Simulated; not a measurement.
Consider BaZrO3 (Pm-3m).

The structure is cubic, space group Pm-3m (No. 221). Conventional cell: a = 4.191 Å, b = 4.191 Å, c = 4.191 Å, α = 90.00°, β = 90.00°, γ = 90.00°. Nearest to Ba lie 12 O at 2.96 Å. Nearest to Zr lie 6 O at 2.10 Å. Nearest to O lie 2 Zr at 2.10 Å and 4 Ba at 2.96 Å. Farther neighbours and most contacts between anions are not listed.

```xyz
5
Lattice="4.1913 0.0000 0.0000 0.0000 4.1913 0.0000 0.0000 0.0000 4.1913" Properties=species:S:1:pos:R:3 pbc="T T T"
Ba    0.0000    0.0000    0.0000
Zr    2.0957    2.0957    2.0957
O     0.0000    2.0957    2.0957
O     2.0957    0.0000    2.0957
O     2.0957    2.0957    0.0000
```

The cell and positions come from the Crystallography Open Database and are kept as given unless a step says otherwise. Spin-orbit coupling is left out unless a run names it. PAW set soft_2, made with PBE.

Gaps computed with an electronic-structure code without a self-energy: LDA 3.13 eV, PBE 3.24 eV and PBE+SOC 3.21 eV. The mean ε∞ by PBE perturbation theory is 4.86.

Estimate the G0W0@PBE gap with 4×4×4 mesh, 472 empty bands, screening to 200 eV, default PAW files.

About 4.73 eV: on its mesh the run moves the gap from 3.23 eV by +1.49 eV. Among the scalar-relativistic levels given, PBE is nearest (−1.49 eV). One-shot corrections scale roughly with one over ε∞, here 0.21. Spin-orbit coupling is not in that value; its −0.03 eV at the PBE level would bring it to about 4.70 eV. Bands and cutoff are finite, so the gap is not at the basis limit. The miss can reach some tenths of an eV and take either sign; the mesh is an error of its own. The 4×4×4 mesh is coarse for this cell (its supercell is 17 Å along the shortest edge). The RPA ε∞ on it, from the PBE start, is 4.73; such meshes misread the long-range screening, most where the gap is narrow. This is the ideal cubic cell; many perovskites, halides above all, are cubic only on average, and local tilts or off-centring can widen the gap. The many-body steps are scalar-relativistic: spin-orbit coupling is not in them.

Wall times in the study that this comes from, which may hold more runs than are used here (BaZrO3, 5 atoms), all on 1 × NVIDIA H100 80GB HBM3 (shared by up to 3 runs) with 3 threads of AMD EPYC 7R13 (Zen 3), shared host:

| run | level | k-mesh | cutoff | empty bands | screening cutoff | frequencies | runs | wall time |
| --- | --- | --- | --- | --- | --- | --- | --- | --- |
| SCF and bands | PBE | 6×6×6 | 420 eV | – | – | – | 1 | 5.4 s |
| G0W0 | PBE | 4×4×4 | 420 eV | 472 | 200 eV | contour deformation | 1 | 14 s |
| SCF and bands | HSE06 | 4×4×4 | 420 eV | – | – | – | 1 | 19 s |
| SCF and bands | r2SCAN | 6×6×6 | 500 eV | – | – | – | 1 | 3.7 s |
| SCF and bands | PBE, spin-orbit | 6×6×6 | 420 eV | – | – | – | 1 | 3.3 s |
| G0W0 | PBE | 4×4×4 | 420 eV | 167 | 100 eV | contour deformation | 2 | 3.4 to 5.4 s each |
| G0W0 | HSE06 | 4×4×4 | 420 eV | 472 | 200 eV | contour deformation | 1 | 27 s |
| dielectric response | PBE | 6×6×6 | 420 eV | – | – | – | 1 | 8.8 s |
| G0W0 | PBE | 4×4×4 | 420 eV | 472 | 200 eV | plasmon pole | 1 | 12 s |
| SCF and bands | PBE0 | 4×4×4 | 420 eV | – | – | – | 1 | 17 s |
| SCF and bands | LDA | 6×6×6 | 420 eV | – | – | – | 1 | 2.5 s |
| G0W0 | PBE0 | 4×4×4 | 420 eV | 472 | 200 eV | contour deformation | 1 | 38 s |
| SCF and bands | dielectric-dependent PBE0 | 4×4×4 | 420 eV | – | – | – | 1 | 30 s |

[Paths, hosts, dates, memory and timing lines, banners, echoed tables and standing remarks are left out of the program output.]

[Logs are printed without paths, hosts, clocks, repeated set-up lines and the standing remarks that a program may print on its own settings, such as how far it seeks lower states.]

[Runs of the session that timed out or met a known fault of the program may be left out.]

[Cells called generated may have been cut or substituted from an entry of the Crystallography Open Database or the Materials Project.]

[Hosts, paths, dates, database ids (printed as entryN), source tags and the programs' standing remarks are cut or masked in the printed files.]
